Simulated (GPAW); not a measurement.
# Near-edge structure at the O K edge of ZrO2 (P4_2/nmc), part 2 of 4

How does the O K edge of ZrO2 (P4_2/nmc) move when the bonds are compressed or stretched?

GPAW 26.7.0; X-ray absorption from dipole matrix elements to empty bands, plane-wave PAW PBE.

So far. Step 2 (Ground state of the crystal): The mesh shows a gap of 4.01 eV, so the hole is first treated in a charged cell, without the excited electron.

### Step 4. Spectrum with FCH, O atom 3

The holes are 5.1 Å apart. In GPAW the data set carries the hole's charge, so charge=0 means a charged cell and charge=-1 a neutral one. The excited electron is left out and a uniform background balances the charge. After the field has converged, empty bands are computed with the density fixed and the dipole matrix elements are summed.

The absorber has 2 Zr at 2.08 Å and 2 Zr at 2.37 Å (distorted tetrahedral, site symmetry 2mm).

xas.py

```python
import numpy as np
from ase import Atoms
from ase.parallel import parprint, paropen
from gpaw import GPAW, PW, FermiDirac, Mixer, MixerDif, setup_paths
from gpaw.test import gen
setup_paths.insert(0, '.')
gen('O', name='fch1s', xcname='PBE', corehole=(1, 0, 1), write_xml=True)
from gpaw.mpi import world
world.barrier()

atoms = Atoms('Zr4O8',
    cell=[[-3.5961, 3.5961, 0],
     [-3.5961, -3.5961, 0],
     [3.5961, 0, 5.177]],
    scaled_positions=[[0.25, 0.75, 0.5],
     [0.75, 0.25, 0.5],
     [0, 0, 0],
     [0.5, 0.5, 0],
     [0.1485, 0.1485, 0.797],
     [0.6485, 0.6485, 0.797],
     [0.8985, 0.8985, 0.297],
     [0.3985, 0.3985, 0.297],
     [0.6015, 0.1015, 0.703],
     [0.1015, 0.6015, 0.703],
     [0.3515, 0.8515, 0.203],
     [0.8515, 0.3515, 0.203]],
    pbc=True)
atoms.calc = calc = GPAW(legacy_gpaw=True, mode=PW(500, force_complex_dtype=True), xc='PBE', setups={4: 'fch1s'},
    kpts={'size': (4, 4, 4), 'gamma': True}, occupations=FermiDirac(0.02),
    charge=0, mixer=Mixer(0.1, 5, 50), maxiter=150,
    convergence={'density': 0.0001, 'eigenstates': 1e-6}, txt='scf.txt')
energy = atoms.get_potential_energy() + calc.get_reference_energy()
ef = calc.get_fermi_level()
out = dict(energy=energy, fermi=ef, forces=atoms.get_forces().tolist())
parprint(f'all-electron energy {energy:.4f} eV, Fermi level {ef:.4f} eV')
ev = np.array([[calc.get_eigenvalues(k, s) for k in range(len(calc.get_ibz_k_points()))] for s in range(calc.get_number_of_spins())])
out['homo'], out['lumo'], out['counts'] = ev[ev < ef].max(), ev[ev > ef].min(), sorted(set((ev < ef).sum((0, 2)).tolist()))
out['filled'] = (ev[:, 0] < ef).sum(1).tolist()

from ase.units import Ha
from gpaw.xas import dipole_matrix_elements
nb = int(calc.get_number_of_electrons() / 2) + 103
top, nb = nb, nb + 8 + nb // 12
nscf = calc.fixed_density(kpts={'size': (5, 5, 5), 'gamma': True}, nbands=nb,
    convergence={'bands': top, 'eigenstates': 5e-3}, maxiter=60, txt='nscf.txt')
cell = atoms.cell.array
ops = [cell.T @ U.T @ np.linalg.inv(cell.T) for U in nscf.wfs.kd.symmetry.op_scc]
filled = [48]  # bands filled in the ground state, by spin
E = np.arange(-6, 34, 0.1)
fwhm = np.interp(E, [4, 25], [0.9, 3.5])
Y, X, zero, highest = 0, 0, 1e9, 1e9
for spin in range(nscf.get_number_of_spins()):
    wfs = nscf.wfs
    mine = wfs.bd.get_slice()  # this rank's bands
    A = dipole_matrix_elements(wfs.setups[4])
    eps = np.zeros((wfs.kd.nibzkpts, nb))
    d = np.zeros((3, A.shape[1], wfs.kd.nibzkpts, nb), complex)
    for kpt in wfs.kpt_u:
        if kpt.s == spin and 4 in kpt.P_ani:
            eps[kpt.k, mine] = kpt.eps_n * Ha
            d[:, :, kpt.k, mine] = (kpt.weight * wfs.nspins / 2) ** 0.5 * np.inner(A, kpt.P_ani[4])
    world.sum(eps)
    world.sum(d)
    T = np.einsum('amkn,bmkn->abkn', d, d.conj()).real
    T = sum(np.einsum('ai,ijkn,bj->abkn', R, T, R) for R in ops) / len(ops)
    empty = np.ones_like(eps, bool) & (np.arange(nb) >= filled[spin])
    zero, highest = min(zero, eps[empty].min()), min(highest, eps[:, top - 1].min())
    lines = [(eps, T, empty)] if spin == 0 else lines + [(eps, T, empty)]
for eps, T, empty in lines:
    f = np.einsum('aakn->akn', T).reshape(3, -1)
    x = eps.ravel() - zero
    w = np.interp(x, E, fwhm) / 2.35482
    g = np.exp(-0.5 * ((E[:, None] - x) / w) ** 2) / (w * (2 * np.pi) ** 0.5)
    Y = Y + (f * empty.ravel()) @ g.T
    X = X + (f * ~empty.ravel()) @ g.T
out.update(E=E.round(2).tolist(), xas=Y.tolist(), xes=X.tolist(), zero=zero, valid=highest - zero, nk=len(eps), nb=nb)
for i in range(0, len(E), 10):
    parprint(f'{E[i]:7.2f}', *(f'{v:10.3e}' for v in Y[:, i]))
import json
with paropen('out.json', 'w') as f:
    json.dump(out, f)
```

Launch:

```sh
OMP_NUM_THREADS=1 mpirun -n 4 gpaw python xas.py
```

Numbers of over 12 decimals in the logs are rounded to 6 here.

Log:

```text
Input parameters:
  convergence: {density: 0.0001,
                eigenstates: 1e-06}
  kpts: {gamma: True,
         size: (4, 4, 4)}
  maxiter: 150
  mixer: {backend: pulay,
          beta: 0.1,
          method: separate,
          nmaxold: 5,
          weight: 50}
  mode: {ecut: 500.0,
         force_complex_dtype: True,
         name: pw}
  occupations: {fixmagmom: False,
                name: fermi-dirac,
                width: 0.02}
  setups: {4: fch1s}
  xc: PBE

Initialize ...

[... PAW data sets ...]

Reference energy: -407346.304418  # eV

Spin-paired calculation

[... convergence settings ...]
Symmetries present (total): 2
  [... symmetry matrices ...]

64 k-points: 4 x 4 x 4 Monkhorst-Pack grid + [1/8,1/8,1/8]
24 k-points in the irreducible part of the Brillouin zone
       k-points in crystal coordinates                weights
   0:     0.00000000    0.00000000    0.00000000          1/64
   1:     0.00000000    0.00000000    0.25000000          2/64
   2:     0.00000000    0.00000000    0.50000000          1/64
   3:     0.25000000   -0.25000000    0.00000000          2/64
   4:     0.25000000   -0.25000000    0.25000000          4/64
   5:     0.25000000   -0.25000000    0.50000000          2/64
   6:     0.25000000    0.00000000   -0.25000000          4/64
   7:     0.25000000    0.00000000    0.00000000          4/64
   8:     0.25000000    0.00000000    0.25000000          4/64
   9:     0.25000000    0.00000000    0.50000000          4/64
          ...
  23:     0.50000000    0.50000000    0.50000000          1/64

Wave functions: Plane wave expansion
  Cutoff energy: 500.000 eV
  Number of coefficients (min, max): 3368, 3427
  Pulay-stress correction: 0.000000 eV/Ang^3 (de/decut=0.000000)
  Using FFTW library
  Wavefunction extrapolation:
    Improved wavefunction reuse through dual PAW basis

Occupation numbers: Fermi-Dirac:
  width: 0.0200  # eV

Eigensolver
   Davidson(niter=2)

Densities:
  Coarse grid: 27*27*35 grid
  Fine grid: 54*54*70 grid
  Total Charge: 1.000000

Density mixing:
  Method: separate
  Backend: pulay
  Linear mixing parameter: 0.1
  old densities: 5
  Width of damping distribution: 1.1
  Damping of long wavelength oscillations: 50

[... Hamiltonian set-up ...]
Number of atoms: 12
Number of atomic orbitals: 84
Number of bands in calculation: 62
Number of valence electrons: 96
Bands to converge: occupied

... initialized

Initializing position-dependent things.

Density initialized from atomic densities
Creating initial wave functions:
  62 bands from LCAO basis set

                       O
                 O        O
                  Zr
                    O
        O     O Zr

           O Zr      Zr

Atomic positions and initial magnetic moments

Positions:
   0 Zr    -1.798050   -1.798050    2.588500    ( 0.0000,  0.0000,  0.0000)
   1 Zr    -1.798050    1.798050    2.588500    ( 0.0000,  0.0000,  0.0000)
   2 Zr     0.000000    0.000000    0.000000    ( 0.0000,  0.0000,  0.0000)
   3 Zr    -3.596100    0.000000    0.000000    ( 0.0000,  0.0000,  0.0000)
   4 O      1.798050    0.000000    4.126069    ( 0.0000,  0.0000,  0.0000)
   5 O     -1.798050   -0.000000    4.126069    ( 0.0000,  0.0000,  0.0000)
   6 O     -5.394150   -0.000000    1.537569    ( 0.0000,  0.0000,  0.0000)
   7 O     -1.798050    0.000000    1.537569    ( 0.0000,  0.0000,  0.0000)
   8 O     -0.000000    1.798050    3.639431    ( 0.0000,  0.0000,  0.0000)
   9 O     -0.000000   -1.798050    3.639431    ( 0.0000,  0.0000,  0.0000)
  10 O     -3.596100   -1.798050    1.050931    ( 0.0000,  0.0000,  0.0000)
  11 O     -3.596100    1.798050    1.050931    ( 0.0000,  0.0000,  0.0000)

Unit cell:
           periodic     x           y           z      points  spacing
  1. axis:    yes   -3.596100    3.596100    0.000000    27     0.1691
  2. axis:    yes   -3.596100   -3.596100    0.000000    27     0.1691
  3. axis:    yes    3.596100    0.000000    5.177000    35     0.1479

  Lengths:   5.085653   5.085653   6.303433
  Angles:  113.791120 113.791120  90.000000

Effective grid spacing dv^(1/3) = 0.1738

iter:   1  -155.382235
iter:   2  -145.938281   -0.43  -0.88
iter:   3  -135.548011   +0.23  -0.98
iter:   4  -135.778362   -1.24  -1.34
iter:   5  -135.957127   -0.91  -1.39
iter:   6  -135.579782   -1.12  -1.66
iter:   7  -135.632374   -1.05  -1.99
iter:   8  -135.512491   -1.69  -2.02
iter:   9  -135.506828   -1.87  -2.23
iter:  10  -135.455654   -2.34  -2.37
iter:  11  -135.453717   -3.30  -2.92
iter:  12  -135.453389c  -4.43  -3.14
iter:  13  -135.453408c  -4.78  -3.28
iter:  14  -135.453357c  -5.47  -3.34
iter:  15  -135.453368c  -5.77  -3.40
iter:  16  -135.453412c  -5.74  -3.49
iter:  17  -135.453409c  -6.11c -3.71
iter:  18  -135.453419c  -6.18c -3.78
iter:  19  -135.453423c  -6.65c -3.98
iter:  20  -135.453423c  -6.32c -4.12c

Converged after 20 iterations.

Dipole moment: (0.468209, -0.000000, 0.371102) |e|*Ang

Energy contributions relative to reference atoms: (reference = -407346.304418)

Kinetic:        +58.594934
Potential:      -98.337646
External:        +0.000000
XC:             -96.561543
Entropy (-ST):   -0.000000
Local:           +0.850832
SIC:             +0.000000
--------------------------
Free energy:   -135.453423
Extrapolated:  -135.453423

Showing only first 2 kpts
 Kpt  Band  Eigenvalues  Occupancy
  0    46      7.50424    2.00000
  0    47      7.52837    2.00000
  0    48     11.42621    0.00000
  0    49     11.85362    0.00000

  1    46      7.48100    2.00000
  1    47      7.54232    2.00000
  1    48     11.57820    0.00000
[...]
Fermi level: 8.71697

Gap: 3.836 eV
Transition (v -> c):
  (s=0, k=2, n=47, [0.00, 0.00, 0.50]) -> (s=0, k=0, n=48, [0.00, 0.00, 0.00])
Direct/indirect transitions are different
Direct gap: 3.898 eV
Transition at: (s=0, k=0, n=47, [0.00, 0.00, 0.00])

Forces in eV/Ang:
  0 Zr    0.00016    1.80625   -1.48701
  1 Zr    0.00016   -1.80625   -1.48701
  2 Zr    2.76801    0.00000    1.74540
  3 Zr   -2.76798    0.00000    1.74618
  4 O     0.00045    0.00000   -0.62304
  5 O    -0.00051    0.00000    0.32482
  6 O     0.00346    0.00000    0.43112
  7 O    -0.00181    0.00000   -0.50526
  8 O     0.00005   -0.00232    0.26807
  9 O     0.00005    0.00232    0.26807
 10 O    -0.00067   -0.00070   -0.34181
 11 O    -0.00067    0.00070   -0.34181
Scalar-relativistic atomic PBE calculation for O (Oxygen, Z=8)
Core hole in 1s state (1s occupation: 1.0)
300 radial gridpoints.
|------------------------------------------------|
|------------------------------------------------|
[... the atom generator's iteration count ...]

Energy contributions:
-------------------------
Kinetic:      +54.482386
XC:            -6.221029
Potential:   -102.872811
-------------------------
Total:        -54.611454

state      eigenvalue         ekin         rmax
-----------------------------------------------
1s^1.0 :   -21.894578    30.998381        0.126
2s^2.0 :    -1.608483     4.112072        0.796
2p^4.0 :    -1.062351     3.814965        0.685
-----------------------------------------------
(units: Bohr and Hartree)

Generating PAW setup
Kinetic energy of the core from tauc = 31.023928
Cutoffs:
rc(s)=1.300
rc(p)=1.130
rc(d)=1.170
rc(vbar)=1.300
rc(comp)=1.260
rc(nct)=1.300

Kinetic energy of the core states: 30.998381
Charge: 1.0
Core electrons: 1.0
Valence electrons: 6.0
Pseudo-core charge: 0.000187
Shape function alpha=6.299
Pseudo-electron charge 5.288669
state    eigenvalue         norm
--------------------------------
2s(2) :    -1.608483     1.066038
*s    :    -0.608483
2p(4) :    -1.062351     0.789101
*p    :    -0.062351
*d    :     0.000000
--------------------------------

Diagonalizing with gridspacing h=0.050

state   all-electron     PAW
-------------------------------
2s:      -1.608483    -1.609927
2p:      -1.062351    -1.068630
*d:                   -0.061610
*f:                   -0.013338
-------------------------------
all-electron energy -407481.7578 eV, Fermi level 8.7170 eV
[...]
31.00  5.595e-05  4.004e-05  5.062e-05
  32.00  5.998e-05  4.301e-05  5.186e-05
  33.00  5.769e-05  4.212e-05  4.775e-05
```

The job ended after 4.6 min (4 MPI ranks of Arm Neoverse N1, shared host; peak memory 0.46 GiB; 19 min of CPU time).

The O K spectrum, O atom 3, full core hole (charged cell) (energy from the lowest empty level; intensity scaled to a mean of 1 over the first 20 eV; polarised curves are means over the symmetry-equivalent atoms):

```csv
E (eV),isotropic,ε ⊥ c,ε ∥ c
-2.0,0.00,0.00,0.00
-1.5,0.00,0.00,0.00
-1.0,0.00,0.00,0.00
-0.5,0.03,0.03,0.03
0.0,0.46,0.45,0.49
0.5,1.65,1.63,1.71
1.0,1.67,1.76,1.48
1.5,0.58,0.65,0.45
2.0,0.38,0.33,0.48
2.5,1.08,1.05,1.13
3.0,1.92,2.04,1.68
3.5,2.63,2.82,2.25
4.0,2.51,2.60,2.35
4.5,1.59,1.47,1.84
5.0,0.99,0.86,1.24
5.5,0.76,0.65,0.98
6.0,0.64,0.59,0.73
6.5,0.62,0.62,0.61
7.0,0.59,0.60,0.57
7.5,0.53,0.54,0.51
8.0,0.46,0.48,0.42
8.5,0.39,0.41,0.34
9.0,0.44,0.46,0.38
9.5,0.69,0.74,0.59
10.0,1.01,1.08,0.87
10.5,1.22,1.29,1.07
11.0,1.28,1.34,1.18
11.5,1.28,1.30,1.24
12.0,1.26,1.25,1.29
12.5,1.23,1.20,1.30
13.0,1.17,1.12,1.25
13.5,1.08,1.03,1.18
14.0,0.99,0.94,1.09
14.5,0.93,0.88,1.01
15.0,0.91,0.88,0.95
15.5,0.91,0.90,0.92
16.0,0.90,0.89,0.90
16.5,0.84,0.83,0.86
17.0,0.76,0.75,0.78
17.5,0.67,0.67,0.68
18.0,0.63,0.64,0.61
18.5,0.63,0.65,0.59
19.0,0.68,0.69,0.64
19.5,0.75,0.76,0.74
20.0,0.84,0.83,0.85
20.5,0.91,0.90,0.94
21.0,0.95,0.93,0.99
21.5,0.96,0.94,1.01
22.0,0.94,0.92,0.98
22.5,0.89,0.88,0.92
23.0,0.84,0.83,0.85
23.5,0.78,0.78,0.77
24.0,0.72,0.74,0.69
24.5,0.68,0.70,0.63
25.0,0.64,0.66,0.58
25.5,0.61,0.64,0.56
26.0,0.59,0.61,0.56
26.5,0.59,0.59,0.57
27.0,0.58,0.58,0.59
27.5,0.58,0.57,0.61
28.0,0.59,0.57,0.63
28.5,0.60,0.58,0.64
29.0,0.62,0.59,0.67
29.5,0.65,0.63,0.70
30.0,0.69,0.67,0.73
30.5,0.74,0.72,0.78
31.0,0.78,0.77,0.81
31.5,0.82,0.81,0.83
32.0,0.83,0.83,0.83
```

Main maxima below 24 eV (height): 0.7 eV (1.91), 3.7 eV (2.73), 11.1 eV (1.28) and 21.4 eV (0.96). A K edge sees empty p states; the first features are O p mixed into the empty d states of the Zr neighbours, and the broad ones above probably into the cations' higher empty bands.

The hole costs E(hole) − E(ground) = 528.27 eV, and the lowest empty level of the hole cell on the spectrum's mesh lies at 11.43 eV, which puts the zero at 539.70 eV. One term is added: -8.91 eV, since the hole is spin-paired here and a spin-polarised one costs that much less in the free atom (computed apart). The photon energy is then 530.79 eV. The functional and the charged cell's background leave an error of a few eV in such absolute values.

### Step 5. Supercell without a hole, the energy reference

The cell changes for the next run, so it gets a reference energy of its own.

The cell differs from the one that the last finished run ended in (a 5.086 → 4.982 Å, b 5.086 → 4.982 Å, c 6.303 → 6.175 Å).

scf.py

```python
import numpy as np
from ase import Atoms
from ase.parallel import parprint, paropen
from gpaw import GPAW, PW, FermiDirac, Mixer, MixerDif, setup_paths
from gpaw.test import gen
setup_paths.insert(0, '.')
gen('O', name='nch1s', xcname='PBE', corehole=(1, 0, 0), write_xml=True)
from gpaw.mpi import world
world.barrier()

atoms = Atoms('Zr4O8',
    cell=[[-3.52268961, 3.52268961, 0],
     [-3.52268961, -3.52268961, 0],
     [3.52268961, 0, 5.07131728]],
    scaled_positions=[[0.25, 0.75, 0.5],
     [0.75, 0.25, 0.5],
     [0, 0, 0],
     [0.5, 0.5, 0],
     [0.1485, 0.1485, 0.797],
     [0.6485, 0.6485, 0.797],
     [0.8985, 0.8985, 0.297],
     [0.3985, 0.3985, 0.297],
     [0.6015, 0.1015, 0.703],
     [0.1015, 0.6015, 0.703],
     [0.3515, 0.8515, 0.203],
     [0.8515, 0.3515, 0.203]],
    pbc=True)
atoms.calc = calc = GPAW(legacy_gpaw=True, mode=PW(500, force_complex_dtype=True), xc='PBE', setups={4: 'nch1s'},
    kpts={'size': (4, 4, 4), 'gamma': True}, occupations=FermiDirac(0.02),
    charge=0, mixer=Mixer(0.1, 5, 50), maxiter=150,
    convergence={'density': 0.0001, 'eigenstates': 1e-6}, txt='scf.txt')
energy = atoms.get_potential_energy() + calc.get_reference_energy()
ef = calc.get_fermi_level()
out = dict(energy=energy, fermi=ef, forces=atoms.get_forces().tolist())
parprint(f'all-electron energy {energy:.4f} eV, Fermi level {ef:.4f} eV')
ev = np.array([[calc.get_eigenvalues(k, s) for k in range(len(calc.get_ibz_k_points()))] for s in range(calc.get_number_of_spins())])
out['homo'], out['lumo'], out['counts'] = ev[ev < ef].max(), ev[ev > ef].min(), sorted(set((ev < ef).sum((0, 2)).tolist()))
out['filled'] = (ev[:, 0] < ef).sum(1).tolist()
import json
with paropen('out.json', 'w') as f:
    json.dump(out, f)
```

Launch:

```sh
OMP_NUM_THREADS=1 mpirun -n 4 gpaw python scf.py
```

Log:

```text
Input parameters:
  convergence: {density: 0.0001,
                eigenstates: 1e-06}
  kpts: {gamma: True,
         size: (4, 4, 4)}
  maxiter: 150
  mixer: {backend: pulay,
          beta: 0.1,
          method: separate,
          nmaxold: 5,
          weight: 50}
  mode: {ecut: 500.0,
         force_complex_dtype: True,
         name: pw}
  occupations: {fixmagmom: False,
                name: fermi-dirac,
[...]
2s(2) :    -0.880545     1.081993
*s    :     0.119455
2p(4) :    -0.331818     0.878848
*p    :     0.668182
*d    :     0.000000
--------------------------------

Diagonalizing with gridspacing h=0.050

state   all-electron     PAW
-------------------------------
2s:      -0.880545    -0.881653
2p:      -0.331818    -0.335594
*d:                    0.049820
*f:                    0.077145
-------------------------------
all-electron energy -408009.4684 eV, Fermi level 9.0662 eV
[key lines of the parts left out:]
Converged after 22 iterations.
Dipole moment: (0.000082, -0.000000, 0.000147) |e|*Ang
Free energy:   -108.364921
Fermi level: 9.06620
```

It took 89 s on 4 MPI ranks; peak memory 0.28 GiB.

Reference energy: -408009.468 eV with the cores included.

### Step 6. Spectrum with FCH, O atom 3

Shorter bonds are expected to push antibonding states and scattering resonances up, and longer ones down; the cell is scaled to test that.

Changed against the first core-hole run: volume scale from 1 to 0.94.

xas.py, as its differences from that of step 4:

```diff
@@ -11,5 +11,5 @@
 atoms = Atoms('Zr4O8',
-    cell=[[-3.5961, 3.5961, 0],
-     [-3.5961, -3.5961, 0],
-     [3.5961, 0, 5.177]],
+    cell=[[-3.52268961, 3.52268961, 0],
+     [-3.52268961, -3.52268961, 0],
+     [3.52268961, 0, 5.07131728]],
     scaled_positions=[[0.25, 0.75, 0.5],
@@ -41,3 +41,3 @@
 from gpaw.xas import dipole_matrix_elements
-nb = int(calc.get_number_of_electrons() / 2) + 103
+nb = int(calc.get_number_of_electrons() / 2) + 98
 top, nb = nb, nb + 8 + nb // 12
```

Launch:

```sh
OMP_NUM_THREADS=1 mpirun -n 4 gpaw python xas.py
```

Log:

```text
Input parameters:
  convergence: {density: 0.0001,
                eigenstates: 1e-06}
  kpts: {gamma: True,
         size: (4, 4, 4)}
  maxiter: 150
  mixer: {backend: pulay,
          beta: 0.1,
          method: separate,
          nmaxold: 5,
          weight: 50}
  mode: {ecut: 500.0,
         force_complex_dtype: True,
         name: pw}
  occupations: {fixmagmom: False,
                name: fermi-dirac,
[...]
*p    :    -0.062351
*d    :     0.000000
--------------------------------

Diagonalizing with gridspacing h=0.050

state   all-electron     PAW
-------------------------------
2s:      -1.608483    -1.609927
2p:      -1.062351    -1.068630
*d:                   -0.061610
*f:                   -0.013338
-------------------------------
all-electron energy -407481.9527 eV, Fermi level 9.4965 eV
[...]
32.00  5.282e-05  3.817e-05  4.774e-05
  33.00  5.887e-05  4.191e-05  5.069e-05
[key lines of the parts left out:]
Converged after 19 iterations.
Dipole moment: (0.459486, 0.000000, 0.358849) |e|*Ang
Free energy:   -135.648303
Fermi level: 9.49647
```

It took 3.6 min on 4 MPI ranks; peak memory 0.44 GiB; 14 min of CPU time.

```
E (eV)  first run  this run
  -2.0       0.00      0.00
  -1.0       0.00      0.00
   0.0       0.46      0.36
   1.0       1.67      1.90
   2.0       0.38      0.22
   3.0       1.92      1.32
   4.0       2.51      2.72
   5.0       0.99      1.51
   6.0       0.64      0.87
   7.0       0.59      0.61
   8.0       0.46      0.45
   9.0       0.44      0.29
  10.0       1.01      0.59
  11.0       1.28      1.19
  12.0       1.26      1.37
  13.0       1.17      1.29
  14.0       0.99      1.10
  15.0       0.91      0.93
  16.0       0.90      0.90
  17.0       0.76      0.84
  18.0       0.63      0.67
  19.0       0.68      0.60
  20.0       0.84      0.71
  21.0       0.95      0.90
  22.0       0.94      1.00
  23.0       0.84      0.94
  24.0       0.72      0.81
  25.0       0.64      0.70
  26.0       0.59      0.63
  27.0       0.58      0.60
  28.0       0.59      0.59
  29.0       0.62      0.59
  30.0       0.69      0.60
  31.0       0.78      0.65
  32.0       0.83      0.74
```

Against the first run the r.m.s. difference is 22 %. A shift of +0.2 eV leaves 14 %. The highest intensity below 16 eV goes from 3.7 eV (2.73) to 4.1 eV (2.74).

The photon energy of the zero moves by +0.19 eV.

[end of part 2 of 4]

[Banner, clock and machine lines of the logs are left out without a mark of their own.]

[Logs are printed without paths, hosts, clocks, repeated set-up lines and the standing remarks that a program may print on its own settings, such as how far it seeks lower states.]

[Hosts, paths, dates, database ids (printed as entryN), source tags and the programs' standing remarks are cut or masked in the printed files.]

[Lists of maxima count a maximum above −3 eV only where it reaches 4 % of the highest in the window and stands out from its surroundings by 2 % of it (1.5 % where it reaches 55 %); shoulders and weaker maxima are passed over, and of the rest the first, up to two pre-edge ones and the few strongest are named.]
